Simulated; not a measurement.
# GaAs: band edges against volume, part 2 of 3

How do the gap and the masses of GaAs follow its volume? The cell was relaxed beforehand at this level; its volume lies 0.6 % over that of the starting entry.

DFT r2SCAN, spin-orbit coupling, plane waves, PAW; PAW set soft_1.

So far, gap (eV): step 4 (band edges, V/V0 = 1) 0.866; step 6 (cell volume -2.0 %) 1.03; step 8 (cell volume +2.0 %) 0.708.

## Step 10: Band edges, V/V0 = 0.96

Input file input.yaml:

```yaml
crystal:
  lattice:
    - [0.0, 2.7941948598, 2.7941948598]
    - [2.7941948598, 0.0, 2.7941948598]
    - [2.7941948598, 2.7941948598, 0.0]
  atoms:
    - { symbol: Ga, position: [0.0, 0.0, 0.0] }
    - { symbol: As, position: [0.75, 0.75, 0.75] }
kpoints:
  mp_grid: { grid: [6, 6, 6] }
hamiltonian:
  xc: r2scan
  pseudopotentials: { kind: paw_fr, paw: { folder: soft_1 } }
scf:
  occupations: { method: gaussian, width: 0.01 }
  n_extra_bands: 16
output:
  eigenvalues: true
  eigenstates:
    kpoints:
      - [0.0, 0.0, 0.0]
      - [0.0, 0.003557679, 0.003557679]
      - [0.003557679, 0.0, 0.003557679]
      - [0.003557679, 0.003557679, 0.0]
      - [0.002515659, 0.002515659, 0.005031318]
      - [-0.002515659, 0.002515659, 0.0]
      - [0.002515659, 0.005031318, 0.002515659]
      - [-0.002515659, 0.0, 0.002515659]
      [... 151 more points cut here ...]
magnetization:
  noncollinear: true
  spin_orbit: true
checkpoint:
  read: start.run
  write: ck
  compress: false
  write_wavefunctions: false
  write_every: 100000
```

On the command line:

```
$ dft run input.yaml --threads 4 --pin off --max-ram 9216MiB --backend cpu --events-out ev --progress --plain --runs-dir out
```

Numbers of over 12 decimals in the logs are rounded to 6 here.

Log:

```text
[...]
Crystal: 2 atoms, lattice volume = 43.631 Å³
Basis set: ecut = 500 eV, 1067 PW (Γ), exchange–correlation on 120×120×120 points (64 copies of the dense FFT grid, shifted against one another)
Bands: 44, of which v1, the nominal top of the filled ones, is band 28 counted from 1 (27 counted from 0)
Symmetry: 24 space group operations + 24 with time reversal
[...]
k-point 0: bands = [... 24 lower, 8.2662, 8.2662, 8.2662, 8.2662, 9.4630, 9.4630, 12.0914, 12.0914, ... 12 higher]
  k-point 1: bands = [... 24 lower, 7.6376, 7.6376, 7.8467, 7.8503, 10.3479, 10.3479, 12.7443, 12.7443, ... 12 higher]
  k-point 2: bands = [... 24 lower, 7.0457, 7.0457, 7.2500, 7.2530, 9.8701, 9.8701, 13.1918, 13.1918, ... 12 higher]
  k-point 15: bands = [... 24 lower, 4.4866, 4.5937, 4.6900, 4.7258, 11.7542, 11.7895, 11.9920, 12.0699, ... 12 higher]
[key lines of the parts left out:]
SCF converged after 3 iterations
Magnetization: |M| = 0.0000 μB,  M = (+0.0000, +0.0000, +0.0000) μB
Free energy (F): -8650.257722 eV
Fermi energy:    8.864610 eV
```

Elapsed: 36 s, on 4 threads of Intel Xeon at 2.50GHz (Skylake/Cascade Lake), shared host; peak memory 0.82 GiB; 2.3 min of CPU time.

Principal masses from central differences at 0.008 and 0.03 1/Å; none where several bands meet, where no mass tensor could be fitted or where the gap at the point is too small for a parabola. Band extrema:

| band | point | k1 | k2 | k3 | valleys in the zone | degeneracy | E - E_VBM (eV) | direct gap there (eV) | m1 (m_e) | m2 (m_e) | m3 (m_e) | DOS mass of one valley (m_e) | conductivity mass (m_e) | non-parabolicity (1/eV) |
| --- | --- | --- | --- | --- | --- | --- | --- | --- | --- | --- | --- | --- | --- | --- |
| conduction | Γ | 0 | 0 | 0 | 1 | 2 | 1.197 | 1.197 | 0.0651 | 0.0651 | 0.0651 | 0.0651 | 0.0651 | 0.94 |
| conduction | L | 0 | 0.5 | 0 | 4 | 2 | 1.377 | 2.627 | 0.112 | 0.112 | 1.71 | 0.277 | 0.162 | 0.38 |
| valence | Γ | 0 | 0 | 0 | 1 | 4 | 0 | 1.197 | - | - | - | - | - | - |

The gap is 1.197 eV, +331 meV against the first member of the series.

## Step 11: Cell, V/V0 = 1.04

The cell differs from the one that the last finished run ended in (a 3.952 → 4.058 Å, b 3.952 → 4.058 Å, c 3.952 → 4.058 Å).

input.yaml, the sections that differ from step 10:

```yaml
crystal:
  lattice:
    - [0.0, 2.8697499576, 2.8697499576]
    - [2.8697499576, 0.0, 2.8697499576]
    - [2.8697499576, 2.8697499576, 0.0]
  atoms:
    - { symbol: Ga, position: [0.0, 0.0, 0.0] }
    - { symbol: As, position: [0.75, 0.75, 0.75] }
scf:
  occupations: { method: gaussian, width: 0.02 }
output:
  forces: true
  stress: true
  eigenvalues: true
# kpoints, hamiltonian, magnetization: as in step 10
# checkpoint: removed
```

Log:

```text
[...]
Crystal: 2 atoms, lattice volume = 47.267 Å³
Basis set: ecut = 500 eV, 1243 PW (Γ), exchange–correlation on 120×120×120 points (64 copies of the dense FFT grid, shifted against one another)
Bands: 36, of which v1, the nominal top of the filled ones, is band 28 counted from 1 (27 counted from 0)
[...]
k-point 0: bands = [... 24 lower, 7.1976, 7.1976, 7.1976, 7.1976, 7.7534, 7.7534, 11.0049, 11.0049, ... 4 higher]
  k-point 1: bands = [... 24 lower, 6.6223, 6.6223, 6.8261, 6.8291, 8.9132, 8.9132, 11.6026, 11.6026, ... 4 higher]
  k-point 2: bands = [... 24 lower, 6.0877, 6.0877, 6.2858, 6.2883, 8.5422, 8.5422, 12.0597, 12.0597, ... 4 higher]
  k-point 15: bands = [... 24 lower, 3.7825, 3.8907, 3.9884, 4.0202, 10.6766, 10.7189, 10.7712, 10.8535, ... 4 higher]
[key lines of the parts left out:]
SCF converged after 7 iterations
Magnetization: |M| = 0.0000 μB,  M = (+0.0000, +0.0000, +0.0000) μB
Free energy (F): -8650.260226 eV
Fermi energy:    7.475749 eV
P = ⅓ Tr σ = -2.6075 GPa (-26.075 kbar)
```

Elapsed: 10 s, on 4 threads; peak memory 0.73 GiB.

The pressure is -2.61 GPa.

The run ends at a pressure of -2.61 GPa.

## Step 12: Band edges, V/V0 = 1.04

input.yaml, the sections that differ from step 11:

```yaml
scf:
  occupations: { method: gaussian, width: 0.01 }
  n_extra_bands: 16
output:
  eigenvalues: true
  eigenstates:
    kpoints:
      - [0.0, 0.0, 0.0]
      - [0.0, 0.003653879, 0.003653879]
      - [0.003653879, 0.0, 0.003653879]
      - [0.003653879, 0.003653879, 0.0]
      - [0.002583683, 0.002583683, 0.005167365]
      - [-0.002583683, 0.002583683, 0.0]
      - [0.002583683, 0.005167365, 0.002583683]
      - [-0.002583683, 0.0, 0.002583683]
      [... 151 more points cut here ...]
checkpoint:
  read: start.run
  write: ck
  compress: false
  write_wavefunctions: false
  write_every: 100000
# crystal, kpoints, hamiltonian, magnetization: as in step 11
```

Log:

```text
[...]
Crystal: 2 atoms, lattice volume = 47.267 Å³
Basis set: ecut = 500 eV, 1243 PW (Γ), exchange–correlation on 120×120×120 points (64 copies of the dense FFT grid, shifted against one another)
Bands: 44, of which v1, the nominal top of the filled ones, is band 28 counted from 1 (27 counted from 0)
Symmetry: 24 space group operations + 24 with time reversal
[...]
k-point 0: bands = [... 24 lower, 7.1975, 7.1975, 7.1975, 7.1975, 7.7534, 7.7534, 11.0049, 11.0049, ... 12 higher]
  k-point 1: bands = [... 24 lower, 6.6222, 6.6222, 6.8259, 6.8290, 8.9131, 8.9131, 11.6026, 11.6026, ... 12 higher]
  k-point 2: bands = [... 24 lower, 6.0876, 6.0876, 6.2857, 6.2882, 8.5422, 8.5422, 12.0597, 12.0597, ... 12 higher]
  k-point 15: bands = [... 24 lower, 3.7824, 3.8906, 3.9883, 4.0202, 10.6766, 10.7189, 10.7712, 10.8534, ... 12 higher]
[key lines of the parts left out:]
SCF converged after 3 iterations
Magnetization: |M| = 0.0000 μB,  M = (+0.0000, +0.0000, +0.0000) μB
Free energy (F): -8650.260226 eV
Fermi energy:    7.475498 eV
```

It took 46 s on 4 threads; peak memory 0.87 GiB; 2.9 min of CPU time.

Principal masses from central differences at 0.008 and 0.03 1/Å; none where several bands meet, where no mass tensor could be fitted or where the gap at the point is too small for a parabola. Band extrema:

| band | point | k1 | k2 | k3 | valleys in the zone | degeneracy | E - E_VBM (eV) | direct gap there (eV) | m1 (m_e) | m2 (m_e) | m3 (m_e) | DOS mass of one valley (m_e) | conductivity mass (m_e) | non-parabolicity (1/eV) |
| --- | --- | --- | --- | --- | --- | --- | --- | --- | --- | --- | --- | --- | --- | --- |
| conduction | Γ | 0 | 0 | 0 | 1 | 2 | 0.5558 | 0.5558 | 0.0349 | 0.0349 | 0.0349 | 0.0349 | 0.0349 | 1.7 |
| conduction | L | 0 | 0.5 | 0 | 4 | 2 | 1.132 | 2.257 | 0.107 | 0.107 | 1.7 | 0.269 | 0.156 | 0.42 |
| valence | Γ | 0 | 0 | 0 | 1 | 4 | 0 | 0.5558 | - | - | - | - | - | - |

The gap is 0.556 eV, -310 meV against the first member of the series.

## Step 13: Cell, V/V0 = 0.94

The cell differs from the one that the last finished run ended in (a 4.058 → 3.924 Å, b 4.058 → 3.924 Å, c 4.058 → 3.924 Å).

input.yaml, the sections that differ from step 12:

```yaml
crystal:
  lattice:
    - [0.0, 2.7746543963, 2.7746543963]
    - [2.7746543963, 0.0, 2.7746543963]
    - [2.7746543963, 2.7746543963, 0.0]
  atoms:
    - { symbol: Ga, position: [0.0, 0.0, 0.0] }
    - { symbol: As, position: [0.75, 0.75, 0.75] }
scf:
  occupations: { method: gaussian, width: 0.02 }
output:
  forces: true
  stress: true
  eigenvalues: true
# kpoints, hamiltonian, magnetization: as in step 12
# checkpoint: removed
```

Log:

```text
[...]
Crystal: 2 atoms, lattice volume = 42.723 Å³
Basis set: ecut = 500 eV, 1067 PW (Γ), exchange–correlation on 120×120×120 points (64 copies of the dense FFT grid, shifted against one another)
Bands: 36, of which v1, the nominal top of the filled ones, is band 28 counted from 1 (27 counted from 0)
[...]
k-point 1: bands = [... 24 lower, 7.9195, 7.9195, 8.1301, 8.1339, 10.7410, 10.7410, 13.0583, 13.0583, ... 4 higher]
  k-point 2: bands = [... 24 lower, 7.3115, 7.3115, 7.5177, 7.5209, 10.2366, 10.2366, 13.5023, 13.5023, ... 4 higher]
  k-point 15: bands = [... 24 lower, 4.6817, 4.7886, 4.8841, 4.9209, 12.0494, 12.0840, 12.3242, 12.3997, ... 4 higher]
[key lines of the parts left out:]
SCF converged after 8 iterations
Magnetization: |M| = 0.0000 μB,  M = (+0.0000, +0.0000, +0.0000) μB
Free energy (F): -8650.233823 eV
Fermi energy:    9.248515 eV
P = ⅓ Tr σ = 5.1910 GPa (51.910 kbar)
```

Run time: 11 s. Hardware: 4 threads; peak memory 0.69 GiB.

The pressure is 5.19 GPa.

The run ends at a pressure of 5.19 GPa.

## Step 14: Band edges, V/V0 = 0.94

input.yaml, the sections that differ from step 13:

```yaml
scf:
  occupations: { method: gaussian, width: 0.01 }
  n_extra_bands: 16
output:
  eigenvalues: true
  eigenstates:
    kpoints:
      - [0.0, 0.0, 0.0]
      - [0.0, 0.0035328, 0.0035328]
      - [0.0035328, 0.0, 0.0035328]
      - [0.0035328, 0.0035328, 0.0]
      - [0.002498067, 0.002498067, 0.004996133]
      - [-0.002498067, 0.002498067, 0.0]
      - [0.002498067, 0.004996133, 0.002498067]
      - [-0.002498067, 0.0, 0.002498067]
      [... 204 more points cut here ...]
checkpoint:
  read: start.run
  write: ck
  compress: false
  write_wavefunctions: false
  write_every: 100000
# crystal, kpoints, hamiltonian, magnetization: as in step 13
```

Log:

```text
[...]
Crystal: 2 atoms, lattice volume = 42.723 Å³
Basis set: ecut = 500 eV, 1067 PW (Γ), exchange–correlation on 120×120×120 points (64 copies of the dense FFT grid, shifted against one another)
Bands: 44, of which v1, the nominal top of the filled ones, is band 28 counted from 1 (27 counted from 0)
Symmetry: 24 space group operations + 24 with time reversal
[...]
k-point 0: bands = [... 24 lower, 8.5633, 8.5633, 8.5633, 8.5633, 9.9336, 9.9336, 12.3901, 12.3901, ... 12 higher]
  k-point 1: bands = [... 24 lower, 7.9195, 7.9195, 8.1301, 8.1339, 10.7410, 10.7410, 13.0583, 13.0583, ... 12 higher]
  k-point 2: bands = [... 24 lower, 7.3116, 7.3116, 7.5177, 7.5209, 10.2366, 10.2366, 13.5023, 13.5023, ... 12 higher]
  k-point 15: bands = [... 24 lower, 4.6817, 4.7886, 4.8841, 4.9209, 12.0494, 12.0840, 12.3242, 12.3997, ... 12 higher]
[key lines of the parts left out:]
SCF converged after 3 iterations
Magnetization: |M| = 0.0000 μB,  M = (+0.0000, +0.0000, +0.0000) μB
Free energy (F): -8650.233823 eV
Fermi energy:    9.248444 eV
```

Elapsed: 46 s, on 4 threads; peak memory 0.91 GiB; 2.9 min of CPU time.

Principal masses from central differences at 0.008 and 0.03 1/Å; none where several bands meet, where no mass tensor could be fitted or where the gap at the point is too small for a parabola. Band extrema:

| band | point | k1 | k2 | k3 | valleys in the zone | degeneracy | E - E_VBM (eV) | direct gap there (eV) | m1 (m_e) | m2 (m_e) | m3 (m_e) | DOS mass of one valley (m_e) | conductivity mass (m_e) | non-parabolicity (1/eV) |
| --- | --- | --- | --- | --- | --- | --- | --- | --- | --- | --- | --- | --- | --- | --- |
| conduction | Γ | 0 | 0 | 0 | 1 | 2 | 1.37 | 1.37 | 0.0724 | 0.0724 | 0.0724 | 0.0724 | 0.0724 | 0.86 |
| conduction | L | 0 | 0.5 | 0 | 4 | 2 | 1.444 | 2.728 | 0.113 | 0.113 | 1.72 | 0.28 | 0.164 | 0.39 |
| valence | Γ | 0 | 0 | 0 | 1 | 4 | 0 | 1.37 | - | - | - | - | - | - |
| conduction | Γ-X 0.86 | 0 | 0.4317 | 0.4317 | 6 | 2 | 1.509 | 4.479 | 0.212 | 0.212 | 1.17 | 0.375 | 0.291 | - |

The gap is 1.370 eV, +504 meV against the first member of the series.

## Step 15: Cell, V/V0 = 1.06

The cell differs from the one that the last finished run ended in (a 3.924 → 4.084 Å, b 3.924 → 4.084 Å, c 3.924 → 4.084 Å).

input.yaml, the sections that differ from step 14:

```yaml
crystal:
  lattice:
    - [0.0, 2.8880291126, 2.8880291126]
    - [2.8880291126, 0.0, 2.8880291126]
    - [2.8880291126, 2.8880291126, 0.0]
  atoms:
    - { symbol: Ga, position: [0.0, 0.0, 0.0] }
    - { symbol: As, position: [0.75, 0.75, 0.75] }
scf:
  occupations: { method: gaussian, width: 0.02 }
output:
  forces: true
  stress: true
  eigenvalues: true
# kpoints, hamiltonian, magnetization: as in step 14
# checkpoint: removed
```

Log:

```text
[...]
Crystal: 2 atoms, lattice volume = 48.176 Å³
Basis set: ecut = 500 eV, 1243 PW (Γ), exchange–correlation on 120×120×120 points (64 copies of the dense FFT grid, shifted against one another)
Bands: 36, of which v1, the nominal top of the filled ones, is band 28 counted from 1 (27 counted from 0)
[...]
k-point 0: bands = [... 24 lower, 6.9569, 6.9569, 6.9569, 6.9569, 7.3650, 7.3650, 10.7574, 10.7574, ... 4 higher]
  k-point 1: bands = [... 24 lower, 6.3931, 6.3931, 6.5958, 6.5987, 8.5867, 8.5867, 11.3427, 11.3427, ... 4 higher]
  k-point 2: bands = [... 24 lower, 5.8716, 5.8716, 6.0682, 6.0706, 8.2412, 8.2412, 11.8011, 11.8011, ... 4 higher]
  k-point 15: bands = [... 24 lower, 3.6233, 3.7318, 3.8295, 3.8604, 10.4262, 10.4750, 10.4939, 10.5723, ... 4 higher]
[key lines of the parts left out:]
SCF converged after 7 iterations
Magnetization: |M| = 0.0000 μB,  M = (+0.0000, +0.0000, +0.0000) μB
Free energy (F): -8650.242257 eV
Fermi energy:    7.161271 eV
P = ⅓ Tr σ = -3.7074 GPa (-37.074 kbar)
```

Wall time 9.9 s (4 threads); peak memory 0.72 GiB; 32 s of CPU time.

The pressure is -3.71 GPa.

The run ends at a pressure of -3.71 GPa.

## Step 16: Band edges, V/V0 = 1.06

input.yaml, the sections that differ from step 15:

```yaml
scf:
  occupations: { method: gaussian, width: 0.01 }
  n_extra_bands: 16
output:
  eigenvalues: true
  eigenstates:
    kpoints:
      - [0.0, 0.0, 0.0]
      - [0.0, 0.003677153, 0.003677153]
      - [0.003677153, 0.0, 0.003677153]
      - [0.003677153, 0.003677153, 0.0]
      - [0.00260014, 0.00260014, 0.005200279]
      - [-0.00260014, 0.00260014, 0.0]
      - [0.00260014, 0.005200279, 0.00260014]
      - [-0.00260014, 0.0, 0.00260014]
      [... 151 more points cut here ...]
checkpoint:
  read: start.run
  write: ck
  compress: false
  write_wavefunctions: false
  write_every: 100000
# crystal, kpoints, hamiltonian, magnetization: as in step 15
```

Log:

```text
[...]
Crystal: 2 atoms, lattice volume = 48.176 Å³
Basis set: ecut = 500 eV, 1243 PW (Γ), exchange–correlation on 120×120×120 points (64 copies of the dense FFT grid, shifted against one another)
Bands: 44, of which v1, the nominal top of the filled ones, is band 28 counted from 1 (27 counted from 0)
Symmetry: 24 space group operations + 24 with time reversal
[...]
k-point 0: bands = [... 24 lower, 6.9567, 6.9567, 6.9567, 6.9567, 7.3650, 7.3650, 10.7574, 10.7574, ... 12 higher]
  k-point 1: bands = [... 24 lower, 6.3930, 6.3930, 6.5957, 6.5986, 8.5867, 8.5867, 11.3427, 11.3427, ... 12 higher]
  k-point 2: bands = [... 24 lower, 5.8715, 5.8715, 6.0681, 6.0705, 8.2412, 8.2412, 11.8011, 11.8011, ... 12 higher]
  k-point 15: bands = [... 24 lower, 3.6232, 3.7317, 3.8294, 3.8603, 10.4261, 10.4750, 10.4938, 10.5723, ... 12 higher]
[key lines of the parts left out:]
SCF converged after 3 iterations
Magnetization: |M| = 0.0000 μB,  M = (+0.0000, +0.0000, +0.0000) μB
Free energy (F): -8650.242257 eV
Fermi energy:    7.160957 eV
```

The job ended after 42 s (4 threads; peak memory 0.88 GiB).

Principal masses from central differences at 0.008 and 0.03 1/Å; none where several bands meet, where no mass tensor could be fitted or where the gap at the point is too small for a parabola. Band extrema:

| band | point | k1 | k2 | k3 | valleys in the zone | degeneracy | E - E_VBM (eV) | direct gap there (eV) | m1 (m_e) | m2 (m_e) | m3 (m_e) | DOS mass of one valley (m_e) | conductivity mass (m_e) | non-parabolicity (1/eV) |
| --- | --- | --- | --- | --- | --- | --- | --- | --- | --- | --- | --- | --- | --- | --- |
| conduction | Γ | 0 | 0 | 0 | 1 | 2 | 0.4083 | 0.4083 | 0.0271 | 0.0271 | 0.0271 | 0.0271 | 0.0271 | 2.2 |
| conduction | L | 0 | 0.5 | 0 | 4 | 2 | 1.076 | 2.173 | 0.106 | 0.106 | 1.7 | 0.267 | 0.154 | 0.4 |
| valence | Γ | 0 | 0 | 0 | 1 | 4 | 0 | 0.4083 | - | - | - | - | - | - |

The gap is 0.408 eV, -458 meV against the first member of the series.

## Step 17: Cell, V/V0 = 0.91

The cell differs from the one that the last finished run ended in (a 4.084 → 3.882 Å, b 4.084 → 3.882 Å, c 4.084 → 3.882 Å).

input.yaml, the sections that differ from step 16:

```yaml
crystal:
  lattice:
    - [0.0, 2.7448170903, 2.7448170903]
    - [2.7448170903, 0.0, 2.7448170903]
    - [2.7448170903, 2.7448170903, 0.0]
  atoms:
    - { symbol: Ga, position: [0.0, 0.0, 0.0] }
    - { symbol: As, position: [0.75, 0.75, 0.75] }
scf:
  occupations: { method: gaussian, width: 0.02 }
output:
  forces: true
  stress: true
  eigenvalues: true
# kpoints, hamiltonian, magnetization: as in step 16
# checkpoint: removed
```

Log:

```text
[...]
Crystal: 2 atoms, lattice volume = 41.359 Å³
Basis set: ecut = 500 eV, 1067 PW (Γ), exchange–correlation on 120×120×120 points (64 copies of the dense FFT grid, shifted against one another)
Bands: 36, of which v1, the nominal top of the filled ones, is band 28 counted from 1 (27 counted from 0)
[...]
k-point 1: bands = [... 24 lower, 8.3664, 8.3664, 8.5795, 8.5836, 11.3587, 11.3587, 13.5539, 13.5539, ... 4 higher]
  k-point 2: bands = [... 24 lower, 7.7331, 7.7331, 7.9422, 7.9455, 10.8154, 10.8154, 13.9915, 13.9915, ... 4 higher]
  k-point 15: bands = [... 24 lower, 4.9907, 5.0972, 5.1910, 5.2295, 12.5149, 12.5488, 12.8445, 12.9164, ... 4 higher]
[key lines of the parts left out:]
SCF converged after 8 iterations
Magnetization: |M| = 0.0000 μB,  M = (+0.0000, +0.0000, +0.0000) μB
Free energy (F): -8650.175912 eV
Fermi energy:    9.772802 eV
P = ⅓ Tr σ = 8.5122 GPa (85.122 kbar)
```

Elapsed: 9.2 s, on 4 threads; peak memory 0.7 GiB.

The pressure is 8.51 GPa.

The run ends at a pressure of 8.51 GPa.

[end of part 2 of 3]

[Launcher and loader lines and one remark on files are left out of these logs.]

[Logs are printed without paths, hosts, clocks, repeated set-up lines and the standing remarks that a program may print on its own settings, such as how far it seeks lower states.]

[Hosts, paths, dates, database ids (printed as entryN), source tags and the programs' standing remarks are cut or masked in the printed files.]
